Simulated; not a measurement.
# Calculated records

```json
{"subject": "CdNi3N (Pm-3m): the cell at rest", "lattice_ang": [[3.797, -0.0, 0.0], [-0.0, 3.797, -0.0], [0.0, -0.0, 3.797]], "atoms": [["Cd", 1.0, 0.0, 1.0], ["Ni", 0.0, 0.5, 0.5], ["Ni", 0.5, 1.0, 0.5], ["Ni", 0.5, 0.5, 0.0], ["N", 0.5, 0.5, 0.5]], "method": "DFT PBEsol, scalar-relativistic, plane waves, PAW; PAW set soft_1", "program": "unnamed code", "settings_of_one_run": "cutoff 420 eV, 12×12×12 k-mesh, Methfessel-Paxton occupations, smearing width 0.2 eV, PAW set soft 1", "cost": "3 runs, 26 s in all on 4 threads of Arm Neoverse V2, shared host (the runs of this entry)", "notes": "This run has no spin polarisation although its electron count is odd. The PAW files were made for PBE and serve the other functionals too.", "results": {"space_group_after_relaxation_within_0p01_a": "Pm-3m", "lattice_constant_a": "3.797 Å", "lattice_constant_b": "3.797 Å", "lattice_constant_c": "3.797 Å", "volume_per_atom": "10.9 Å³"}}
```

[Logs are printed without paths, hosts, clocks, repeated set-up lines and the standing remarks that a program may print on its own settings, such as how far it seeks lower states.]

[Hosts, paths, dates, database ids (printed as entryN), source tags and the programs' standing remarks are cut or masked in the printed files.]
